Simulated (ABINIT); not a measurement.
# RbH (Fm-3m): G0W0 in ABINIT against the plane-wave cutoff

Wanted: the cheapest plane-wave cutoff that holds the gap of RbH (Fm-3m).

Main program and level: ABINIT 10.8.3; LDA and many-body steps on it, plane waves.

Most raw output is cut from this account.

The database entry behind the starting cell differs from later determinations by our own check (0.1 to 0.3 % short, probably kX units), so it need not match the best structure at ambient conditions.

## (1) The structure

The structure is cubic, space group Fm-3m (No. 225). Conventional cell: a = 6.037 Å, b = 6.037 Å, c = 6.037 Å, α = 90.00°, β = 90.00°, γ = 90.00°. Nearest to Rb lie 6 H at 3.02 Å. H has 6 Rb at 3.02 Å nearest. Farther neighbours are not listed.

The cell and positions come from the Crystallography Open Database and are kept as given unless a step says otherwise.

## (2) Empty states on the mesh, 4×4×4 mesh, 137 bands

This step: ABINIT 10.8.3; DFT, LDA, plane waves, norm-conserving pseudopotentials.

The sums over transitions need many empty states on a uniform mesh; this step solves for them.

run.abi

```
acell 3*1.0 Angstrom
rprim 
  0.000000000000 3.018500000000 3.018500000000
  3.018500000000 0.000000000000 3.018500000000
  3.018500000000 3.018500000000 0.000000000000
ntypat 2
znucl 37 1
natom 2
typat 1 2
xred 
  0.000000000000 0.000000000000 0.000000000000
  0.500000000000 0.500000000000 0.500000000000
pp_dirpath "pseudos"
pseudos "Rb.upf, H.upf"
ecut 31
ngkpt 4 4 4
nshiftk 1
shiftk 0 0 0
kptopt 1
chksymbreak 0
irdden 1
istwfk *1
nband 137
prtvol 0
optdriver 6
gwr_task "HDIAGO"
paral_kgb 0
occopt 1
indata_prefix "in"
outdata_prefix "out"
tmpdata_prefix "tmp"
```

Run with:

```
$ OMP_NUM_THREADS=1 mpirun -n 4 abinit run.abi > log
```

The job ended after 42 s (4 MPI ranks of Arm Neoverse V2, shared host; peak memory 2.3 GiB).

Numbers from this step:

```yaml
gap: 2.536 eV
k_of_the_valence_top: 0.5, 0, 0
k_of_the_conduction_bottom: 0.5, 0, 0
least_direct_gap: 2.536 eV
k_points_computed: 8
lowest_point_of_the_top_converged_band_above_the_valence_top: 92.3685 eV
```

On this mesh the gap is 2.536 eV.

The density comes from a self-consistent run that is not shown.

## (3) Empty states on the mesh, 4×4×4 mesh, 40 bands

Edit run.abi of step 2 so:

```diff
@@ -14,3 +14,3 @@
 pseudos "Rb.upf, H.upf"
-ecut 31
+ecut 19
 ngkpt 4 4 4
@@ -20,10 +20,10 @@
 chksymbreak 0
+iscf -2
 irdden 1
 istwfk *1
-nband 137
+nband 40
+nbdbuf 4
+tolwfr 1e-09
+nstep 60
 prtvol 0
-optdriver 6
-gwr_task "HDIAGO"
-paral_kgb 0
-occopt 1
 indata_prefix "in"
```

The job ended after 2.8 s (4 MPI ranks; peak memory 0.06 GiB).

This step gave:

| Item | Value |
| --- | --- |
| gap | 2.530 eV |
| k of the valence top | 0.5, 0, 0 |
| k of the conduction bottom | 0.5, 0, 0 |
| least direct gap | 2.530 eV |
| k points computed | 8 |
| lowest point of the top converged band, above the valence top | 33.56 eV |

On this mesh the gap is 2.530 eV.

## (4) Empty states on the mesh, 4×4×4 mesh, 40 bands

Edit run.abi of step 3 so:

```diff
@@ -14,3 +14,3 @@
 pseudos "Rb.upf, H.upf"
-ecut 19
+ecut 25
 ngkpt 4 4 4
```

Elapsed: 4.5 s, on 4 MPI ranks; peak memory 0.26 GiB; 18 s of CPU time.

Numbers from this step:

```
gap                                                           : 2.535 eV
k of the valence top                                          : 0.5, 0, 0
k of the conduction bottom                                    : 0.5, 0, 0
least direct gap                                              : 2.535 eV
k points computed                                             : 8
lowest point of the top converged band, above the valence top : 33.56 eV
```

On this mesh the gap is 2.535 eV.

## (5) Empty states on the mesh, 4×4×4 mesh, 40 bands

Edit run.abi of step 4 so:

```diff
@@ -14,3 +14,3 @@
 pseudos "Rb.upf, H.upf"
-ecut 25
+ecut 39
 ngkpt 4 4 4
```

Elapsed: 7.9 s, on 4 MPI ranks; peak memory 0.29 GiB.

This step gave:

```
gap                                                           : 2.536 eV
k of the valence top                                          : 0.5, 0, 0
k of the conduction bottom                                    : 0.5, 0, 0
least direct gap                                              : 2.536 eV
k points computed                                             : 8
lowest point of the top converged band, above the valence top : 33.56 eV
```

On this mesh the gap is 2.536 eV.

## (6) Screening, 4×4×4 mesh, 36 bands, screening to 106.1 eV

The RPA dielectric matrix is built and inverted for each q.

This step: RPA screening on LDA, plane waves, norm-conserving pseudopotentials.

Edit run.abi of step 5 so:

```diff
@@ -14,3 +14,3 @@
 pseudos "Rb.upf, H.upf"
-ecut 39
+ecut 19
 ngkpt 4 4 4
@@ -20,10 +20,11 @@
 chksymbreak 0
-iscf -2
-irdden 1
 istwfk *1
-nband 40
-nbdbuf 4
-tolwfr 1e-09
-nstep 60
-prtvol 0
+occopt 1
+irdwfk 1
+optdriver 3
+nband 36
+ecuteps 3.9
+inclvkb 2
+awtr 1
+symchi 1
 indata_prefix "in"
```

It took 3.3 s on 4 MPI ranks; peak memory 0.37 GiB; 13 s of CPU time.

This step gave:

```yaml
eps_infinity_with_local_fields_on_this_mesh_along_the_program_s_q_direction: 2.904
the_same_without_local_fields: 3.323
plasma_frequency: 15.83 eV
plane_waves_in_the_screening_matrix: 137
```

Local fields lower ε∞ by 13 %.

## (7) 19 Ha

This step: G0W0 on LDA, plane waves, norm-conserving pseudopotentials.

Edit run.abi of step 6 so:

```diff
@@ -23,8 +23,17 @@
 irdwfk 1
-optdriver 3
+optdriver 4
 nband 36
+gwcalctyp 0
+ecutsigx 19
+symsigma 1
+nkptgw 2
+kptgw 
+  0.5000000000 0.0000000000 0.0000000000
+  0.0000000000 0.0000000000 0.0000000000
+bdgw 
+  3 8
+  2 9
 ecuteps 3.9
-inclvkb 2
-awtr 1
-symchi 1
+irdscr 1
+ppmodel 1
 indata_prefix "in"
```

Run time: 2.9 s. Hardware: 4 MPI ranks; peak memory 0.11 GiB; 11 s of CPU time.

Numbers from this step:

```
G0W0 gap on the points computed              : 4.937 eV
starting gap on the mesh                     : 2.530 eV
k of the valence top                         : 0.5, 0, 0
k of the conduction bottom                   : 0.5, 0, 0
Z at the valence top                         : 0.783
Z at the conduction bottom                   : 0.837
least direct G0W0 gap on the computed points : 4.937 eV
```

## (8) Screening, 4×4×4 mesh, 36 bands, screening to 106.1 eV

This step: RPA screening on LDA, plane waves, norm-conserving pseudopotentials.

Edit run.abi of step 7 so:

```diff
@@ -14,3 +14,3 @@
 pseudos "Rb.upf, H.upf"
-ecut 19
+ecut 25
 ngkpt 4 4 4
@@ -23,17 +23,8 @@
 irdwfk 1
-optdriver 4
+optdriver 3
 nband 36
-gwcalctyp 0
-ecutsigx 19
-symsigma 1
-nkptgw 2
-kptgw 
-  0.5000000000 0.0000000000 0.0000000000
-  0.0000000000 0.0000000000 0.0000000000
-bdgw 
-  3 8
-  2 9
 ecuteps 3.9
-irdscr 1
-ppmodel 1
+inclvkb 2
+awtr 1
+symchi 1
 indata_prefix "in"
```

It took 3.3 s on 4 MPI ranks; peak memory 0.41 GiB.

Numbers from this step:

```
ε∞ with local fields, on this mesh, along the program's q direction : 2.899
the same without local fields                                       : 3.318
plasma frequency                                                    : 15.83 eV
plane waves in the screening matrix                                 : 137
```

## (9) 25 Ha

The self-energy is evaluated for the states that the input lists, and the levels follow from it, in one-shot runs by the linearised quasiparticle equation.

This step: G0W0 on LDA, plane waves, norm-conserving pseudopotentials.

Edit run.abi of step 8 so:

```diff
@@ -23,8 +23,17 @@
 irdwfk 1
-optdriver 3
+optdriver 4
 nband 36
+gwcalctyp 0
+ecutsigx 25
+symsigma 1
+nkptgw 2
+kptgw 
+  0.5000000000 0.0000000000 0.0000000000
+  0.0000000000 0.0000000000 0.0000000000
+bdgw 
+  3 8
+  2 9
 ecuteps 3.9
-inclvkb 2
-awtr 1
-symchi 1
+irdscr 1
+ppmodel 1
 indata_prefix "in"
```

Wall time 3.3 s (4 MPI ranks); peak memory 0.47 GiB.

This step gave:

```
G0W0 gap on the points computed              : 4.943 eV
starting gap on the mesh                     : 2.535 eV
k of the valence top                         : 0.5, 0, 0
k of the conduction bottom                   : 0.5, 0, 0
Z at the valence top                         : 0.783
Z at the conduction bottom                   : 0.837
least direct G0W0 gap on the computed points : 4.943 eV
```

The gap on the mesh goes from 2.53 eV to 4.94 eV, a correction of +2.41 eV.

## (10) Screening, 4×4×4 mesh, 36 bands, screening to 106.1 eV

This step: RPA screening on LDA, plane waves, norm-conserving pseudopotentials.

Edit run.abi of step 9 so:

```diff
@@ -14,3 +14,3 @@
 pseudos "Rb.upf, H.upf"
-ecut 25
+ecut 31
 ngkpt 4 4 4
@@ -23,17 +23,8 @@
 irdwfk 1
-optdriver 4
+optdriver 3
 nband 36
-gwcalctyp 0
-ecutsigx 25
-symsigma 1
-nkptgw 2
-kptgw 
-  0.5000000000 0.0000000000 0.0000000000
-  0.0000000000 0.0000000000 0.0000000000
-bdgw 
-  3 8
-  2 9
 ecuteps 3.9
-irdscr 1
-ppmodel 1
+inclvkb 2
+awtr 1
+symchi 1
 indata_prefix "in"
```

Elapsed: 4 s, on 4 MPI ranks; peak memory 0.47 GiB; 16 s of CPU time.

Numbers from this step:

```yaml
eps_infinity_with_local_fields_on_this_mesh_along_the_program_s_q_direction: 2.898
the_same_without_local_fields: 3.317
plasma_frequency: 15.83 eV
plane_waves_in_the_screening_matrix: 137
```

## (11) 31 Ha

This step: G0W0 on LDA, plane waves, norm-conserving pseudopotentials.

Edit run.abi of step 10 so:

```diff
@@ -23,8 +23,17 @@
 irdwfk 1
-optdriver 3
+optdriver 4
 nband 36
+gwcalctyp 0
+ecutsigx 31
+symsigma 1
+nkptgw 2
+kptgw 
+  0.5000000000 0.0000000000 0.0000000000
+  0.0000000000 0.0000000000 0.0000000000
+bdgw 
+  3 8
+  2 9
 ecuteps 3.9
-inclvkb 2
-awtr 1
-symchi 1
+irdscr 1
+ppmodel 1
 indata_prefix "in"
```

It took 3.4 s on 4 MPI ranks; peak memory 0.5 GiB.

This step gave:

| Quantity | Value |
| --- | --- |
| G0W0 gap on the points computed | 4.944 eV |
| starting gap on the mesh | 2.536 eV |
| k of the valence top | 0.5, 0, 0 |
| k of the conduction bottom | 0.5, 0, 0 |
| least direct G0W0 gap on the computed points | 4.944 eV |

Against the run before, the gap moves by +0.001 eV.

## (12) Screening, 4×4×4 mesh, 36 bands, screening to 106.1 eV

This step: RPA screening on LDA, plane waves, norm-conserving pseudopotentials.

Edit run.abi of step 11 so:

```diff
@@ -14,3 +14,3 @@
 pseudos "Rb.upf, H.upf"
-ecut 31
+ecut 39
 ngkpt 4 4 4
@@ -23,17 +23,8 @@
 irdwfk 1
-optdriver 4
+optdriver 3
 nband 36
-gwcalctyp 0
-ecutsigx 31
-symsigma 1
-nkptgw 2
-kptgw 
-  0.5000000000 0.0000000000 0.0000000000
-  0.0000000000 0.0000000000 0.0000000000
-bdgw 
-  3 8
-  2 9
 ecuteps 3.9
-irdscr 1
-ppmodel 1
+inclvkb 2
+awtr 1
+symchi 1
 indata_prefix "in"
```

Run time: 4.8 s. Hardware: 4 MPI ranks; peak memory 0.57 GiB.

This step gave:

```yaml
eps_infinity_with_local_fields_on_this_mesh_along_the_program_s_q_direction: 2.898
the_same_without_local_fields: 3.316
plasma_frequency: 15.83 eV
plane_waves_in_the_screening_matrix: 137
```

## (13) 39 Ha

This step: G0W0 on LDA, plane waves, norm-conserving pseudopotentials.

Edit run.abi of step 12 so:

```diff
@@ -23,8 +23,17 @@
 irdwfk 1
-optdriver 3
+optdriver 4
 nband 36
+gwcalctyp 0
+ecutsigx 39
+symsigma 1
+nkptgw 2
+kptgw 
+  0.5000000000 0.0000000000 0.0000000000
+  0.0000000000 0.0000000000 0.0000000000
+bdgw 
+  3 8
+  2 9
 ecuteps 3.9
-inclvkb 2
-awtr 1
-symchi 1
+irdscr 1
+ppmodel 1
 indata_prefix "in"
```

Run time: 3.7 s. Hardware: 4 MPI ranks; peak memory 0.74 GiB.

Numbers from this step:

| Quantity | Value |
| --- | --- |
| G0W0 gap on the points computed | 4.945 eV |
| starting gap on the mesh | 2.536 eV |
| k of the valence top | 0.5, 0, 0 |
| k of the conduction bottom | 0.5, 0, 0 |
| least direct G0W0 gap on the computed points | 4.945 eV |

Against the run before, the gap moves by +0.001 eV.

## (14) Side by side

Times are wall times on 4 MPI ranks of Arm Neoverse V2, shared host, good to a factor of about two. A run's time includes the screening step that it read.

```
  run   mesh  bands  screening cutoff (eV)  DFT gap (eV)  gap on the mesh (eV)  direct (eV)  ε∞ used   time
19 Ha  4×4×4     36                  106.1         2.530                 4.937        4.937     2.90  6.2 s
25 Ha  4×4×4     36                  106.1         2.535                 4.943        4.943     2.90  6.6 s
31 Ha  4×4×4     36                  106.1         2.536                 4.944        4.944     2.90  7.3 s
39 Ha  4×4×4     36                  106.1         2.536                 4.945        4.945     2.90  8.5 s
```

## (15) Outcome

```json
{
  "19 Ha": "4.937 eV",
  "25 Ha": "4.943 eV",
  "31 Ha": "4.944 eV",
  "39 Ha": "4.945 eV",
  "known limits": "not at the basis limit; no spin-orbit coupling"
}
```

**Reading.** The setting moved: plane-wave cutoff. From 19 Ha to 39 Ha the gap moves by +0.01 eV. It holds to 0.03 eV from 19 Ha on. Bands and screening cutoff are coupled, so a series along one setting does not show full convergence. Bands and cutoff are finite, so the gap is not at the basis limit. The miss can reach some tenths of an eV and take either sign; the mesh is an error of its own. In the G0W0 runs levels were corrected at 2 k points alone, so a gap called «on the mesh» is the least over those, and an edge elsewhere would be missed. The many-body steps are scalar-relativistic: spin-orbit coupling is not in them.

[Paths, hosts, dates, memory and timing lines, banners, echoed tables and standing remarks are left out of the program output.]

[Logs are printed without paths, hosts, clocks, repeated set-up lines and the standing remarks that a program may print on its own settings, such as how far it seeks lower states.]

[Runs of the session that timed out or met a known fault of the program may be left out.]

[Hosts, paths, dates, database ids (printed as entryN), source tags and the programs' standing remarks are cut or masked in the printed files.]

[G0W0 gaps are taken among the corrected bands and points alone; a level outside them can change the order at an edge.]

[Where the unnamed code stands beside ABINIT at settings called matched, ABINIT's density can come from a denser mesh and the files from another edition; pairs whose starting gaps differed by over 0.03 eV were left out, so agreement reads better than it is.]
